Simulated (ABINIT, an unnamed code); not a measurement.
An input for ABINIT 10.8.3 (RbHO (P2_1/m)):

```
acell 3*1.0 Angstrom
rprim 
  4.172359117500 0.000000000000 0.000000000000
  0.000000000000 4.156202050000 0.000000000000
  -1.455681873500 0.000000000000 5.771725941300
ntypat 3
znucl 37 1 8
natom 6
typat 1 1 2 2 3 3
xred 
  0.173336760000 0.250000000000 0.288281310000
  0.826663240000 0.750000000000 0.711718690000
  0.477848900000 0.250000000000 0.922349690000
  0.522151100000 0.750000000000 0.077650310000
  0.329041530000 0.250000000000 0.769892590000
  0.670958470000 0.750000000000 0.230107410000
pp_dirpath "pseudos"
pseudos "Rb.upf, H.upf, O.upf"
ecut 36
ngkpt 6 6 4
nshiftk 1
shiftk 0 0 0
kptopt 1
chksymbreak 0
nband 23
occopt 1
tolvrs 1e-10
nstep 60
prtwf 0
optforces 0
optstress 0
indata_prefix "in"
outdata_prefix "out"
tmpdata_prefix "tmp"
```

```sh
OMP_NUM_THREADS=1 mpirun -n 4 abinit run.abi > log
```

Q: Estimate wall time and host memory on 4 MPI ranks of Intel Xeon 6975P-C (Granite Rapids), shared host.

It took 70 s; on shared hardware allow 35 s to 2.3 min. Peak host memory was 0.52 GiB.

[Paths, hosts, dates, memory and timing lines, banners, echoed tables and standing remarks are left out of the program output.]

[Logs are printed without paths, hosts, clocks, repeated set-up lines and the standing remarks that a program may print on its own settings, such as how far it seeks lower states.]

[Runs of the session that timed out or met a known fault of the program may be left out.]

[Hosts, paths, dates, database ids (printed as entryN), source tags and the programs' standing remarks are cut or masked in the printed files.]

[G0W0 gaps are taken among the corrected bands and points alone; a level outside them can change the order at an edge.]

[Where the unnamed code stands beside ABINIT at settings called matched, ABINIT's density can come from a denser mesh and the files from another edition; pairs whose starting gaps differed by over 0.03 eV were left out, so agreement reads better than it is.]
